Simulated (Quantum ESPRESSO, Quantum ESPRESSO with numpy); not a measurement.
# Strain and the band edges of SnS2 (Berndtite-2T), part 2 of 2

Aim: how do the band edges of SnS2 (Berndtite-2T) move and split under small strains?

Quantum ESPRESSO 7.5; DFT PBEsol, scalar-relativistic, plane waves, PseudoDojo norm-conserving pseudopotentials.

So far. Step 2 (Ground state): At this level the gap is 1.28 eV on the k-mesh of the self-consistent run, which can miss the band edges. Step 3 (Curvature at the band edges): The refined gap is 1.271 eV, 14 meV under the value on the ground-state mesh, which misses an extremum.

The database entry behind the starting cell differs from later determinations by our own check (c about 0.5 % short), so it need not match the best structure at ambient conditions.

**9. Strained cell: along x, +1 %**

Contents of bands.in:

```
&CONTROL
  verbosity = 'high'
  calculation   = 'bands'
  prefix        = 'x'
  outdir        = './tmp'
  pseudo_dir    = './pseudo'
/
&SYSTEM
  nbnd = 19
  ibrav       = 0
  nat         = 3
  ntyp        = 2
  ecutwfc     = 72.0
  occupations = 'fixed'
/
&ELECTRONS
  diago_full_acc = .true.
  diago_thr_init = 1.0d-9
  conv_thr         = 1.0d-10
  mixing_beta      = 0.7
  electron_maxstep = 100
/
ATOMIC_SPECIES
 Sn    118.7100  Sn.upf
 S      32.0600  S.upf
CELL_PARAMETERS angstrom
     3.675390000    0.000000000    0.000000000
    -1.837695000    3.151466000    0.000000000
     0.000000000    0.000000000    5.868000000
ATOMIC_POSITIONS crystal
 Sn     0.000000000   0.000000000   0.000000000
 S      0.333482298   0.666965596   0.251111339
 S      0.666517702   0.333034404   0.748888661
K_POINTS crystal
 8
  -0.457765712  0.457765712 -0.323733714 1
   0.000000000 -0.457765712 -0.323733714 1
  -0.457765712  0.000000000  0.323733714 1
   0.000000000  0.000000000  0.000000000 1
   0.333333333  0.333333333  0.000000000 1
  -0.120696229  0.060348115  0.000000000 1
  -0.060348115 -0.060348115  0.000000000 1
  -0.060348115  0.120696229  0.000000000 1
```

The run is started by

```console
$ OMP_NUM_THREADS=1 mpirun -n 8 pw.x -nk 8 -in bands.in > bands.out
```

Log:

```text
[banner, memory and clock lines left out]
Program PWSCF v.7.5

     Atomic positions and unit cell read from directory:
     ./tmp/x.save/

     Message from routine setup:
     using ibrav=0 with symmetry is DISCOURAGED, use correct ibrav instead

     G-vector sticks info

     bravais-lattice index     =            0
     lattice parameter (alat)  =       6.9455  a.u.
     unit-cell volume          =     458.6726 (a.u.)^3
     number of atoms/cell      =            3
     number of atomic types    =            2
     number of electrons       =        26.00
[...]
12.9337  13.1317  16.4549

          k =-0.4578-0.2669 0.2028 (  4736 PWs)   bands (ev):

[...]
12.9305  13.2180  16.4829

          k = 0.0000 0.0000 0.0000 (  4725 PWs)   bands (ev):

[...]
11.9618  15.4123  15.9084

     [... levels at further points cut ...]
          k =-0.0603 0.1056 0.0000 (  4736 PWs)   bands (ev):

   -14.3239 -14.3119 -14.2684 -14.2522 -14.2466  -7.0952  -5.0487   0.9156
     5.0032   5.2628   6.1036   6.1927   6.6367   9.0286  10.6889  11.5913
    12.1425  15.1029  15.5323

     XML data file, pseudopotentials, collected wavefunctions
```

Wall time 1.6 s (8 MPI ranks of Arm Neoverse V2, shared host); peak memory 0.18 GiB.

From the highest filled level of the list; bands 1 to 13 are filled. Levels at the listed points:

```csv
k1,k2,k3,band 11 (eV),band 12 (eV),band 13 (eV),band 14 (eV),band 15 (eV),band 16 (eV)
-0.4578,0.4578,-0.3237,-2.169,-0.8308,-0.6017,1.226,4.537,6.013
0,-0.4578,-0.3237,-2.156,-0.8373,-0.6663,1.164,4.45,6.032
-0.4578,0,0.3237,-2.169,-0.8308,-0.6017,1.226,4.537,6.013
0,0,0,-0.4681,-0.4215,-0.0178,1.707,3.441,5.205
0.3333,0.3333,0,-3.284,-1.52,-1.49,1.841,6.802,6.828
-0.1207,0.0603,0,-0.5489,-0.4244,0,2.378,4.074,4.904
-0.0603,-0.0603,0,-0.5449,-0.4558,-0.0117,2.38,4.04,4.943
-0.0603,0.1207,0,-0.5449,-0.4558,-0.0117,2.38,4.04,4.943
```

**10. Ground state of the strained cell: along x, -1 %**

The opposite sign, so that central differences cancel the even orders.

The cell differs from the one that the last finished run ended in (a 3.675 → 3.603 Å, b 3.648 → 3.630 Å, γ 120.2 → 119.8°).

Contents of relax.in:

```
&CONTROL
  calculation   = 'relax'
  prefix        = 'x'
  outdir        = './tmp'
  pseudo_dir    = './pseudo'
  tprnfor       = .true.
  tstress       = .true.
  forc_conv_thr = 1.5d-04
  etot_conv_thr = 1.0d-06
  nstep         = 40
/
&SYSTEM
  ibrav       = 0
  nat         = 3
  ntyp        = 2
  ecutwfc     = 72.0
  occupations = 'fixed'
  nbnd        = 15
/
&ELECTRONS
  conv_thr         = 1.0d-10
  mixing_beta      = 0.7
  electron_maxstep = 100
/
&IONS
/
ATOMIC_SPECIES
 Sn    118.7100  Sn.upf
 S      32.0600  S.upf
CELL_PARAMETERS angstrom
     3.602610000    0.000000000    0.000000000
    -1.801305000    3.151466000    0.000000000
     0.000000000    0.000000000    5.868000000
ATOMIC_POSITIONS crystal
 Sn     0.000000000   0.000000000   0.000000000
 S      0.333333000   0.666667000   0.250000000
 S      0.666667000   0.333333000   0.750000000
K_POINTS automatic
 9 9 4 0 0 0
```

The run is started by

```console
$ OMP_NUM_THREADS=1 mpirun -n 8 pw.x -nk 8 -in relax.in > relax.out
```

Log:

```text
[banner, memory and clock lines left out]
Program PWSCF v.7.5

     Message from routine setup:
     using ibrav=0 with symmetry is DISCOURAGED, use correct ibrav instead

     G-vector sticks info

     bravais-lattice index     =            0
     lattice parameter (alat)  =       6.8079  a.u.
     unit-cell volume          =     449.5899 (a.u.)^3
     number of atoms/cell      =            3
     number of atomic types    =            2
     number of electrons       =        26.00
[...]
bfgs converged in   6 scf cycles and   5 bfgs steps
     (criteria: energy <  1.0E-06 Ry, force <  1.5E-04 Ry/Bohr)

     End of BFGS Geometry Optimization

     Final energy             =    -201.4179303505 Ry

     File ./tmp/x.bfgs deleted, as requested
Begin final coordinates

ATOMIC_POSITIONS (crystal)
[...]
S                0.3331190805        0.6662391611        0.2531871224
S                0.6668809195        0.3337608389        0.7468128776
End final coordinates

     XML data file, charge density, pseudopotentials, collected wavefunctions
[key lines of the parts left out:]
!    total energy              =    -201.41793035 Ry
convergence has been achieved in   5 iterations
```

Elapsed: 51 s, on 8 MPI ranks; peak memory 0.18 GiB; 6.8 min of CPU time.

The steps of the relaxation:

```csv
step,energy less that of the first step (eV),largest force (eV/Å)
1,0.0000,0.2157
2,-0.0017,0.1640
3,-0.0030,0.1076
4,-0.0040,0.0239
5,-0.0040,0.0035
6,-0.0040,0.0031
```

The atoms that moved most (Å):

```csv
atom,dx,dy,dz,length
S3,0.000,0.001,-0.019,0.019
S2,0.000,-0.001,0.019,0.019
```

The relaxed structure:

```xyz
3
Lattice="3.6026 0.0000 0.0000 -1.8013 3.1515 0.0000 0.0000 0.0000 5.8680" Properties=species:S:1:pos:R:3 pbc="T T T"
Sn    0.0000    0.0000    0.0000
S     0.0000    2.0996    1.4857
S     1.8013    1.0518    4.3823
```

The relaxation ends 1.3 meV an atom lower, with a largest force of 0.0031 eV/Å.

**11. Strained cell: along x, -1 %**

Edit bands.in of step 9 so:

```diff
@@ -26,4 +26,4 @@
 CELL_PARAMETERS angstrom
-     3.675390000    0.000000000    0.000000000
-    -1.837695000    3.151466000    0.000000000
+     3.602610000    0.000000000    0.000000000
+    -1.801305000    3.151466000    0.000000000
      0.000000000    0.000000000    5.868000000
@@ -31,4 +31,4 @@
  Sn     0.000000000   0.000000000   0.000000000
- S      0.333482298   0.666965596   0.251111339
- S      0.666517702   0.333034404   0.748888661
+ S      0.333119080   0.666239161   0.253187122
+ S      0.666880920   0.333760839   0.746812878
 K_POINTS crystal
```

The run is started by

```console
$ OMP_NUM_THREADS=1 mpirun -n 8 pw.x -nk 8 -in bands.in > bands.out
```

Log:

```text
[banner, memory and clock lines left out]
Program PWSCF v.7.5

     Atomic positions and unit cell read from directory:
     ./tmp/x.save/

     Message from routine setup:
     using ibrav=0 with symmetry is DISCOURAGED, use correct ibrav instead

     G-vector sticks info

     bravais-lattice index     =            0
     lattice parameter (alat)  =       6.8079  a.u.
     unit-cell volume          =     449.5899 (a.u.)^3
     number of atoms/cell      =            3
     number of atomic types    =            2
     number of electrons       =        26.00
[...]
13.1284  13.5405  16.7574

          k =-0.4578-0.2616 0.1988 (  4648 PWs)   bands (ev):

[...]
13.1268  13.4468  16.7260

          k = 0.0000 0.0000 0.0000 (  4633 PWs)   bands (ev):

[...]
12.3334  15.5888  16.2451

     [... levels at further points cut ...]
          k =-0.0603 0.1035 0.0000 (  4633 PWs)   bands (ev):

   -14.0700 -14.0552 -14.0077 -13.9899 -13.9850  -6.9450  -4.8674   1.0507
     5.2970   5.5643   6.4012   6.5302   6.8695   9.4326  11.1031  11.9130
    12.5335  15.3945  15.7370

     XML data file, pseudopotentials, collected wavefunctions
```

It took 1.6 s on 8 MPI ranks; peak memory 0.18 GiB.

From the highest filled level of the list; bands 1 to 13 are filled. Levels at the listed points:

```csv
k1,k2,k3,band 11 (eV),band 12 (eV),band 13 (eV),band 14 (eV),band 15 (eV),band 16 (eV)
-0.4578,0.4578,-0.3237,-2.191,-0.8496,-0.5942,1.234,4.532,5.969
0,-0.4578,-0.3237,-2.211,-0.845,-0.5254,1.3,4.622,5.954
-0.4578,0,0.3237,-2.191,-0.8497,-0.5942,1.234,4.532,5.969
0,0,0,-0.3677,-0.3158,-0.0357,1.894,3.598,5.361
0.3333,0.3333,0,-3.317,-1.563,-1.533,1.848,6.798,6.825
-0.1207,0.0603,0,-0.4623,-0.3756,-0.014,2.564,4.198,5.08
-0.0603,-0.0603,0,-0.4683,-0.3393,0,2.563,4.234,5.043
-0.0603,0.1207,0,-0.4683,-0.3393,0,2.563,4.234,5.043
```

**12. Ground state of the strained cell: along z, +1 %**

A stretch along z gives the potentials and stresses for that axis.

The cell differs from the one that the last finished run ended in (a 3.603 → 3.639 Å, b 3.630 → 3.639 Å, c 5.868 → 5.927 Å, γ 119.8 → 120.0°).

Edit relax.in of step 10 so:

```diff
@@ -30,5 +30,5 @@
 CELL_PARAMETERS angstrom
-     3.602610000    0.000000000    0.000000000
-    -1.801305000    3.151466000    0.000000000
-     0.000000000    0.000000000    5.868000000
+     3.639000000    0.000000000    0.000000000
+    -1.819500000    3.151466000    0.000000000
+     0.000000000    0.000000000    5.926680000
 ATOMIC_POSITIONS crystal
```

The run is started by

```console
$ OMP_NUM_THREADS=1 mpirun -n 8 pw.x -nk 8 -in relax.in > relax.out
```

Log:

```text
[banner, memory and clock lines left out]
Program PWSCF v.7.5

     Message from routine setup:
     using ibrav=0 with symmetry is DISCOURAGED, use correct ibrav instead

     G-vector sticks info

     bravais-lattice index     =            0
     lattice parameter (alat)  =       6.8767  a.u.
     unit-cell volume          =     458.6726 (a.u.)^3
     number of atoms/cell      =            3
     number of atomic types    =            2
     number of electrons       =        26.00
[...]
bfgs converged in   4 scf cycles and   3 bfgs steps
     (criteria: energy <  1.0E-06 Ry, force <  1.5E-04 Ry/Bohr)

     End of BFGS Geometry Optimization

     Final energy             =    -201.4185969712 Ry

     File ./tmp/x.bfgs deleted, as requested
Begin final coordinates

ATOMIC_POSITIONS (crystal)
[...]
S                0.3333330000        0.6666670000        0.2498115194
S                0.6666670000        0.3333330000        0.7501884806
End final coordinates

     XML data file, charge density, pseudopotentials, collected wavefunctions
[key lines of the parts left out:]
!    total energy              =    -201.41859697 Ry
convergence has been achieved in   6 iterations
```

It took 19 s on 8 MPI ranks; peak memory 0.18 GiB.

**13. Strained cell: along z, +1 %**

Edit bands.in of step 11 so:

```diff
@@ -26,9 +26,9 @@
 CELL_PARAMETERS angstrom
-     3.602610000    0.000000000    0.000000000
-    -1.801305000    3.151466000    0.000000000
-     0.000000000    0.000000000    5.868000000
+     3.639000000    0.000000000    0.000000000
+    -1.819500000    3.151466000    0.000000000
+     0.000000000    0.000000000    5.926680000
 ATOMIC_POSITIONS crystal
  Sn     0.000000000   0.000000000   0.000000000
- S      0.333119080   0.666239161   0.253187122
- S      0.666880920   0.333760839   0.746812878
+ S      0.333333000   0.666667000   0.249811519
+ S      0.666667000   0.333333000   0.750188481
 K_POINTS crystal
```

The run is started by

```console
$ OMP_NUM_THREADS=1 mpirun -n 8 pw.x -nk 8 -in bands.in > bands.out
```

Log:

```text
[banner, memory and clock lines left out]
Program PWSCF v.7.5

     Atomic positions and unit cell read from directory:
     ./tmp/x.save/

     Message from routine setup:
     using ibrav=0 with symmetry is DISCOURAGED, use correct ibrav instead

     G-vector sticks info

     bravais-lattice index     =            0
     lattice parameter (alat)  =       6.8767  a.u.
     unit-cell volume          =     458.6726 (a.u.)^3
     number of atoms/cell      =            3
     number of atomic types    =            2
     number of electrons       =        26.00
[...]
12.8646  13.1857  16.4366

          k =-0.4578-0.2643 0.1988 (  4729 PWs)   bands (ev):

[...]
12.8646  13.1857  16.4366

          k = 0.0000 0.0000 0.0000 (  4735 PWs)   bands (ev):

[...]
11.9480  15.2933  15.9960

     [... levels at further points cut ...]
          k =-0.0603 0.1045 0.0000 (  4735 PWs)   bands (ev):

   -14.3313 -14.3184 -14.2727 -14.2558 -14.2506  -7.1369  -5.1054   0.8859
     5.0316   5.2913   6.1174   6.2342   6.5605   9.0922  10.7736  11.6087
    12.1945  15.1105  15.4745

     XML data file, pseudopotentials, collected wavefunctions
```

Wall time 1.5 s (8 MPI ranks); peak memory 0.18 GiB.

From the highest filled level of the list; bands 1 to 13 are filled. Levels at the listed points:

```csv
k1,k2,k3,band 11 (eV),band 12 (eV),band 13 (eV),band 14 (eV),band 15 (eV),band 16 (eV)
-0.4578,0.4578,-0.3237,-2.122,-0.7762,-0.5194,1.297,4.601,6.034
0,-0.4578,-0.3237,-2.122,-0.7762,-0.5194,1.297,4.601,6.034
-0.4578,0,0.3237,-2.122,-0.7762,-0.5194,1.297,4.601,6.034
0,0,0,-0.3148,-0.3148,-0.0241,1.87,3.595,5.388
0.3333,0.3333,0,-3.25,-1.415,-1.415,1.948,6.832,6.832
-0.1207,0.0603,0,-0.4431,-0.3263,0,2.532,4.213,5.048
-0.0603,-0.0603,0,-0.4431,-0.3263,0,2.532,4.213,5.048
-0.0603,0.1207,0,-0.4431,-0.3263,0,2.532,4.213,5.048
```

**14. Ground state of the strained cell: along z, -1 %**

The same strain reversed: the difference of the two runs gives the linear term.

The cell differs from the one that the last finished run ended in (c 5.927 → 5.809 Å).

Edit relax.in of step 12 so:

```diff
@@ -32,3 +32,3 @@
     -1.819500000    3.151466000    0.000000000
-     0.000000000    0.000000000    5.926680000
+     0.000000000    0.000000000    5.809320000
 ATOMIC_POSITIONS crystal
```

The run is started by

```console
$ OMP_NUM_THREADS=1 mpirun -n 8 pw.x -nk 8 -in relax.in > relax.out
```

Log:

```text
[banner, memory and clock lines left out]
Program PWSCF v.7.5

     Message from routine setup:
     using ibrav=0 with symmetry is DISCOURAGED, use correct ibrav instead

     G-vector sticks info

     bravais-lattice index     =            0
     lattice parameter (alat)  =       6.8767  a.u.
     unit-cell volume          =     449.5899 (a.u.)^3
     number of atoms/cell      =            3
     number of atomic types    =            2
     number of electrons       =        26.00
[...]
bfgs converged in   6 scf cycles and   5 bfgs steps
     (criteria: energy <  1.0E-06 Ry, force <  1.5E-04 Ry/Bohr)

     End of BFGS Geometry Optimization

     Final energy             =    -201.4182226259 Ry

     File ./tmp/x.bfgs deleted, as requested
Begin final coordinates

ATOMIC_POSITIONS (crystal)
[...]
S                0.3333330000        0.6666670000        0.2545195068
S                0.6666670000        0.3333330000        0.7454804932
End final coordinates

     XML data file, charge density, pseudopotentials, collected wavefunctions
[key lines of the parts left out:]
!    total energy              =    -201.41822263 Ry
convergence has been achieved in   3 iterations
```

It took 27 s on 8 MPI ranks; peak memory 0.18 GiB.

The relaxation ends 2.6 meV an atom lower, with a largest force of 3.3e-4 eV/Å.

**15. Strained cell: along z, -1 %**

Edit bands.in of step 13 so:

```diff
@@ -28,7 +28,7 @@
     -1.819500000    3.151466000    0.000000000
-     0.000000000    0.000000000    5.926680000
+     0.000000000    0.000000000    5.809320000
 ATOMIC_POSITIONS crystal
  Sn     0.000000000   0.000000000   0.000000000
- S      0.333333000   0.666667000   0.249811519
- S      0.666667000   0.333333000   0.750188481
+ S      0.333333000   0.666667000   0.254519507
+ S      0.666667000   0.333333000   0.745480493
 K_POINTS crystal
```

The run is started by

```console
$ OMP_NUM_THREADS=1 mpirun -n 8 pw.x -nk 8 -in bands.in > bands.out
```

Log:

```text
[banner, memory and clock lines left out]
Program PWSCF v.7.5

     Atomic positions and unit cell read from directory:
     ./tmp/x.save/

     Message from routine setup:
     using ibrav=0 with symmetry is DISCOURAGED, use correct ibrav instead

     G-vector sticks info

     bravais-lattice index     =            0
     lattice parameter (alat)  =       6.8767  a.u.
     unit-cell volume          =     449.5899 (a.u.)^3
     number of atoms/cell      =            3
     number of atomic types    =            2
     number of electrons       =        26.00
[...]
13.1949  13.4825  16.7780

          k =-0.4578-0.2643 0.2028 (  4640 PWs)   bands (ev):

[...]
13.1949  13.4825  16.7780

          k = 0.0000 0.0000 0.0000 (  4685 PWs)   bands (ev):

[...]
12.2360  15.7072  16.3024

     [... levels at further points cut ...]
          k =-0.0603 0.1045 0.0000 (  4647 PWs)   bands (ev):

   -14.0608 -14.0478 -14.0023 -13.9852 -13.9800  -6.9038  -4.8080   1.0814
     5.2735   5.5294   6.3906   6.4833   6.9457   9.3701  11.0239  11.8932
    12.4719  15.3882  15.7887

     XML data file, pseudopotentials, collected wavefunctions
```

The job ended after 1.5 s (8 MPI ranks; peak memory 0.18 GiB).

From the highest filled level of the list; bands 1 to 13 are filled. Levels at the listed points:

```csv
k1,k2,k3,band 11 (eV),band 12 (eV),band 13 (eV),band 14 (eV),band 15 (eV),band 16 (eV)
-0.4578,0.4578,-0.3237,-2.231,-0.8909,-0.6659,1.178,4.481,5.965
0,-0.4578,-0.3237,-2.231,-0.8909,-0.6659,1.178,4.481,5.965
-0.4578,0,0.3237,-2.231,-0.8909,-0.6659,1.178,4.481,5.965
0,0,0,-0.4623,-0.4623,-0.0168,1.744,3.46,5.29
0.3333,0.3333,0,-3.339,-1.628,-1.628,1.752,6.811,6.811
-0.1207,0.0603,0,-0.5551,-0.4624,0,2.424,4.078,4.948
-0.0603,-0.0603,0,-0.5551,-0.4624,0,2.424,4.078,4.948
-0.0603,0.1207,0,-0.5551,-0.4624,0,2.424,4.078,4.948
```

**16. Deformation potentials**

Levels of different cells share no zero. Differences between bands need none; single edges are taken against the potential at the nuclei and a deep semicore band.

This step: DFT PBEsol, scalar-relativistic, plane waves, PseudoDojo norm-conserving pseudopotentials (Quantum ESPRESSO with numpy post-processing).

This step gave:

* modulus for uniform scaling (Voigt): 44.8 GPa
* conduction volume potential: -0.572 eV, from the deepest semicore band
* valence volume potential: -0.978 eV, from the deepest semicore band
* longitudinal constants: 131, 131, 23.2 GPa, along x, y and z of the run's Cartesian frame, ions relaxed
* effective acoustic potentials: 2.25, 4.21 eV, electrons and holes, as the scattering model takes them: the volume part, with a shear part where a uniaxial potential or b and d were obtained; below cubic symmetry the r.m.s. over the strain directions that were run, each counted once
* bulk modulus: 21.7 GPa
* volume deformation potential of the gap: 0.407 eV, dE_gap/dlnV
* pressure coefficient of the gap: -223.3 meV/GPa

Central differences at +-0.01; hydro per unit volume strain; mean over a degenerate set; potential at the nuclei: smooth potential under a Gaussian of 0.2 Å, mean over atoms; neither reference gives absolute potentials. Deformation, by row:

```csv
strain,band,point,kx (Å⁻¹),ky (Å⁻¹),kz (Å⁻¹),"dE/d(strain), from the electrostatic potential at the nuclei (eV)",the same from the deepest semicore band (eV),lowest branch less the mean (eV),highest branch less the mean (eV)
hydro,conduction,"(0,0.46,0.32)",-0.79,0.456,-0.347,-0.403,-0.572,-,-
hydro,conduction,Γ,0,0,0,-4.848,-5.017,-,-
hydro,conduction,K,-1.151,0,0,2.347,2.178,-,-
hydro,valence,Γ-K 0.18,-0.208,0,0,-0.81,-0.978,-,-
xx,conduction,"(0,0.46,0.32)",-0.79,0.456,-0.347,1.529,1.182,-,-
xx,conduction,"(0,0.46,0.32)",0,-0.913,-0.347,-4.896,-5.244,-,-
xx,conduction,Γ,0,0,0,-7.453,-7.8,-,-
xx,conduction,K,-1.151,0,0,1.565,1.218,-,-
xx,valence,Γ-K 0.18,-0.208,0,0,2.613,2.266,-,-
xx,valence,Γ-K 0.18,-0.104,-0.18,0,1.328,0.98,-,-
zz,conduction,"(0,0.46,0.32)",-0.79,0.456,-0.347,0.001,0.178,-,-
zz,conduction,Γ,0,0,0,0.371,0.548,-,-
zz,conduction,K,-1.151,0,0,3.855,4.032,-,-
zz,valence,Γ-K 0.18,-0.208,0,0,-5.931,-5.754,-,-
```

One per cent more volume, by uniform scaling, moves the gap of 1.27 eV by +4 meV.

**17. Outcome**

| Property | Result |
| --- | --- |
| modulus for uniform scaling (Voigt) | 44.8 GPa |
| conduction volume potential | -0.572 eV, from the deepest semicore band |
| valence volume potential | -0.978 eV, from the deepest semicore band |
| longitudinal constants | 131, 131, 23.2 GPa, along x, y and z of the run's Cartesian frame, ions relaxed |
| effective acoustic potentials | 2.25, 4.21 eV, electrons and holes, as the scattering model takes them: the volume part, with a shear part where a uniaxial potential or b and d were obtained; below cubic symmetry the r.m.s. over the strain directions that were run, each counted once |
| bulk modulus | 21.7 GPa |
| volume deformation potential of the gap | 0.407 eV, dE_gap/dlnV |
| pressure coefficient of the gap | -223.3 meV/GPa |

**Reading.** The gap changes by 0.41 eV per unit of uniform volume strain, and by -223 meV per GPa of hydrostatic pressure. Uniform shrinking of the cell narrows the gap. Pressure strains the axes unevenly, the soft one most, so the pressure coefficient follows from the strain along each axis and is not the volume potential over the bulk modulus. Differences between bands need no reference. Shifts of a single edge depend on the reference, and neither one used here is absolute. Spin–orbit coupling is left out, which can shift and split bands of the heavier elements. If the crystal is layered, the relaxed spacing and all that follows from it lack the dispersion forces that bind the layers. Below cubic symmetry pressure strains the axes unequally, so the pressure coefficient is built from the potentials along the axes and differs from −a/B.

[Launcher and loader lines and one remark on files are left out of these logs.]

[Logs are printed without paths, hosts, clocks, repeated set-up lines and the standing remarks that a program may print on its own settings, such as how far it seeks lower states.]

[Hosts, paths, dates, database ids (printed as entryN), source tags and the programs' standing remarks are cut or masked in the printed files.]
